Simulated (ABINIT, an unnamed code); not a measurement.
**Ba2SrWO6 (R-3): G0W0 on several meshes in ABINIT**

Wanted: mesh dependence and cost of G0W0 for Ba2SrWO6 (R-3).

Calculated with ABINIT 10.8.3; PBEsol and many-body steps on it, plane waves.

Most raw output is cut from this account.

## 1. The structure

It takes space group R-3 (No. 148, trigonal). Conventional cell: a = 6.218 Å, b = 6.218 Å, c = 14.905 Å, α = 90.00°, β = 90.00°, γ = 120.00°. Nearest to Ba lie 12 O at 2.75 to 3.50 Å. Nearest to Sr lie 6 O at 2.46 Å. Nearest to W lie 6 O at 1.97 Å. Nearest to O lie 1 W at 1.97 Å and 1 Sr at 2.46 Å and 4 Ba at 2.75 to 3.50 Å. Farther neighbours and most contacts between anions are not listed.

The cell and positions are those that the Materials Project relaxed with its own functionals (PBE, PBE+U or r2SCAN), kept fixed. Spin-orbit coupling is left out unless a step names it.

## 2. Empty states on the mesh, 2×2×2 mesh, 468 bands

This step: ABINIT 10.8.3; DFT, PBEsol, plane waves, norm-conserving pseudopotentials.

The sums over transitions need many empty states on a uniform mesh; this step solves for them.

The input, run.abi:

```
acell 3*1.0 Angstrom
rprim 
  3.108866162398 1.794904715713 4.968253647208
  -3.108866162398 1.794904715713 4.968253647208
  0.000000000000 -3.589809431492 4.968253647184
ntypat 4
znucl 56 38 74 8
natom 10
typat 1 1 2 3 4 4 4 4 4 4
xred 
  0.746828000000 0.746828000000 0.746828000000
  0.253172000000 0.253172000000 0.253172000000
  0.000000000000 0.000000000000 0.000000000000
  0.500000000000 0.500000000000 0.500000000000
  0.782256000000 0.285898000000 0.660721000000
  0.714102000000 0.339279000000 0.217744000000
  0.285898000000 0.660721000000 0.782256000000
  0.660721000000 0.782256000000 0.285898000000
  0.339279000000 0.217744000000 0.714102000000
  0.217744000000 0.714102000000 0.339279000000
pp_dirpath "pseudos"
pseudos "Ba.upf, Sr.upf, W.upf, O.upf"
ecut 36
ngkpt 2 2 2
nshiftk 1
shiftk 0 0 0
kptopt 1
chksymbreak 0
iscf -2
irdden 1
istwfk *1
nband 468
nbdbuf 42
tolwfr 1e-09
nstep 60
prtvol 0
indata_prefix "in"
outdata_prefix "out"
tmpdata_prefix "tmp"
```

The run is started by

```console
$ OMP_NUM_THREADS=2 mpirun -n 4 abinit run.abi > log
```

Run time: 4.4 min. Hardware: 4 MPI ranks of AMD EPYC 9R45, shared host; peak memory 0.83 GiB; 27 min of CPU time.

Numbers from this step:

* gap: 2.840 eV
* k of the valence top: 0.5, 0.5, 0
* k of the conduction bottom: 0.5, 0.5, 0
* least direct gap: 2.840 eV
* k points computed: 4
* lowest point of the top converged band, above the valence top: 93.1786 eV

On this mesh the gap is 2.840 eV.

The density comes from a self-consistent run that is not shown.

## 3. Screening, 2×2×2 mesh, 197 bands, screening to 141.5 eV

The RPA dielectric matrix is built and inverted for each q.

This step: RPA screening on PBEsol, plane waves, norm-conserving pseudopotentials.

run.abi, as its differences from that of step 2:

```diff
@@ -28,10 +28,11 @@
 chksymbreak 0
-iscf -2
-irdden 1
 istwfk *1
-nband 468
-nbdbuf 42
-tolwfr 1e-09
-nstep 60
-prtvol 0
+occopt 1
+irdwfk 1
+optdriver 3
+nband 197
+ecuteps 5.2
+inclvkb 2
+awtr 1
+symchi 1
 indata_prefix "in"
```

The run is started by

```console
$ OMP_NUM_THREADS=1 mpirun -n 8 abinit run.abi > log
```

Wall time 37 s (8 MPI ranks); peak memory 5.4 GiB.

This step gave:

* ε∞ with local fields, on this mesh, along the program's q direction: 4.531
* the same without local fields: 5.403
* plasma frequency: 25.75 eV
* plane waves in the screening matrix: 621

Local fields lower ε∞ by 16 %. On a Γ-centred mesh this coarse the value itself is usually too large, while a short band sum pulls it down.

## 4. 2×2×2

The self-energy is evaluated for the states that the input lists, and the levels follow from it, in one-shot runs by the linearised quasiparticle equation.

This step: G0W0 on PBEsol, plane waves, norm-conserving pseudopotentials.

run.abi, as its differences from that of step 3:

```diff
@@ -31,8 +31,17 @@
 irdwfk 1
-optdriver 3
+optdriver 4
 nband 197
+gwcalctyp 0
+ecutsigx 36
+symsigma 1
+nkptgw 2
+kptgw 
+  0.5000000000 0.5000000000 0.0000000000
+  0.0000000000 0.0000000000 0.0000000000
+bdgw 
+  39 42
+  38 43
 ecuteps 5.2
-inclvkb 2
-awtr 1
-symchi 1
+irdscr 1
+ppmodel 1
 indata_prefix "in"
```

Run time: 18 s. Hardware: 8 MPI ranks; peak memory 3 GiB.

Numbers from this step:

```yaml
g0w0_gap_on_the_points_computed: 4.5 eV
starting_gap_on_the_mesh: 2.840 eV
k_of_the_valence_top: 0.5, 0.5, 0
k_of_the_conduction_bottom: 0.5, 0.5, 0
z_at_the_valence_top: 0.77
z_at_the_conduction_bottom: 0.821
least_direct_g0w0_gap_on_the_computed_points: 4.5 eV
```

The gap on the mesh goes from 2.84 eV to 4.50 eV, a correction of +1.66 eV.

## 5. Empty states on the mesh, 4×4×4 mesh, 215 bands

This step: DFT, PBEsol, plane waves, norm-conserving pseudopotentials.

run.abi, as its differences from that of step 4:

```diff
@@ -23,3 +23,3 @@
 ecut 36
-ngkpt 2 2 2
+ngkpt 4 4 4
 nshiftk 1
@@ -28,20 +28,10 @@
 chksymbreak 0
+iscf -2
+irdden 1
 istwfk *1
-occopt 1
-irdwfk 1
-optdriver 4
-nband 197
-gwcalctyp 0
-ecutsigx 36
-symsigma 1
-nkptgw 2
-kptgw 
-  0.5000000000 0.5000000000 0.0000000000
-  0.0000000000 0.0000000000 0.0000000000
-bdgw 
-  39 42
-  38 43
-ecuteps 5.2
-irdscr 1
-ppmodel 1
+nband 215
+nbdbuf 18
+tolwfr 1e-09
+nstep 60
+prtvol 0
 indata_prefix "in"
```

The job ended after 3.1 min (8 MPI ranks; peak memory 1.3 GiB; 24 min of CPU time).

This step gave:

| Property | Result |
| --- | --- |
| gap | 2.840 eV |
| k of the valence top | 0.5, 0.5, 0 |
| k of the conduction bottom | 0.5, 0.5, 0 |
| least direct gap | 2.840 eV |
| k points computed | 14 |
| lowest point of the top converged band, above the valence top | 48.68 eV |

On this mesh the gap is 2.840 eV.

## 6. Screening, 4×4×4 mesh, 197 bands, screening to 141.5 eV

This step: RPA screening on PBEsol, plane waves, norm-conserving pseudopotentials.

run.abi, as its differences from that of step 5:

```diff
@@ -28,10 +28,11 @@
 chksymbreak 0
-iscf -2
-irdden 1
 istwfk *1
-nband 215
-nbdbuf 18
-tolwfr 1e-09
-nstep 60
-prtvol 0
+occopt 1
+irdwfk 1
+optdriver 3
+nband 197
+ecuteps 5.2
+inclvkb 2
+awtr 1
+symchi 1
 indata_prefix "in"
```

Wall time 7.1 min (8 MPI ranks); peak memory 13 GiB; 56 min of CPU time.

This step gave:

| Property | Result |
| --- | --- |
| ε∞ with local fields, on this mesh, along the program's q direction | 4.228 |
| the same without local fields | 5.060 |
| plasma frequency | 25.75 eV |
| plane waves in the screening matrix | 621 |

## 7. 4×4×4

This step: G0W0 on PBEsol, plane waves, norm-conserving pseudopotentials.

run.abi, as its differences from that of step 6:

```diff
@@ -31,8 +31,17 @@
 irdwfk 1
-optdriver 3
+optdriver 4
 nband 197
+gwcalctyp 0
+ecutsigx 36
+symsigma 1
+nkptgw 2
+kptgw 
+  0.5000000000 0.5000000000 0.0000000000
+  0.0000000000 0.0000000000 0.0000000000
+bdgw 
+  39 42
+  38 43
 ecuteps 5.2
-inclvkb 2
-awtr 1
-symchi 1
+irdscr 1
+ppmodel 1
 indata_prefix "in"
```

It took 64 s on 8 MPI ranks; peak memory 8.1 GiB.

This step gave:

```
G0W0 gap on the points computed              : 4.568 eV
starting gap on the mesh                     : 2.840 eV
k of the valence top                         : 0.5, 0.5, 0
k of the conduction bottom                   : 0.5, 0.5, 0
Z at the valence top                         : 0.765
Z at the conduction bottom                   : 0.816
least direct G0W0 gap on the computed points : 4.568 eV
```

Against G0W0 in ABINIT (2×2×2 mesh, 197 bands, screening to 141.5 eV, Godby-Needs plasmon pole), the gap moves by +0.068 eV.

## 8. Side by side

Times are wall times on 8 MPI ranks of AMD EPYC 9R45, shared host, good to a factor of about two. A run's time includes the screening step that it read.

```csv
run,mesh,bands,screening cutoff (eV),DFT gap (eV),gap on the mesh (eV),direct (eV),ε∞ used,time
2×2×2,2×2×2,197,141.5,2.840,4.500,4.500,4.53,56 s
4×4×4,4×4×4,197,141.5,2.840,4.568,4.568,4.23,8.1 min
```

## 9. Results

* 2×2×2: 4.500 eV
* 4×4×4: 4.568 eV
* known limits: not at the basis limit; no spin-orbit coupling; coarse k mesh

What this shows: 4×4×4: +0.068 eV against 2×2×2. Bands and cutoff are finite, so the gap is not at the basis limit. The miss can reach some tenths of an eV and take either sign; the mesh is an error of its own. In the G0W0 runs levels were corrected at 2 k points alone, so a gap called «on the mesh» is the least over those, and an edge elsewhere would be missed. The 2×2×2 mesh is coarse for this cell, which bears on the long-range parts of exchange and screening. The many-body steps are scalar-relativistic: spin-orbit coupling is not in them.

[Paths, hosts, dates, memory and timing lines, banners, echoed tables and standing remarks are left out of the program output.]

[Logs are printed without paths, hosts, clocks, repeated set-up lines and the standing remarks that a program may print on its own settings, such as how far it seeks lower states.]

[Runs of the session that timed out or met a known fault of the program may be left out.]

[Hosts, paths, dates, database ids (printed as entryN), source tags and the programs' standing remarks are cut or masked in the printed files.]

[G0W0 gaps are taken among the corrected bands and points alone; a level outside them can change the order at an edge.]

[Where the unnamed code stands beside ABINIT at settings called matched, ABINIT's density can come from a denser mesh and the files from another edition; pairs whose starting gaps differed by over 0.03 eV were left out, so agreement reads better than it is.]
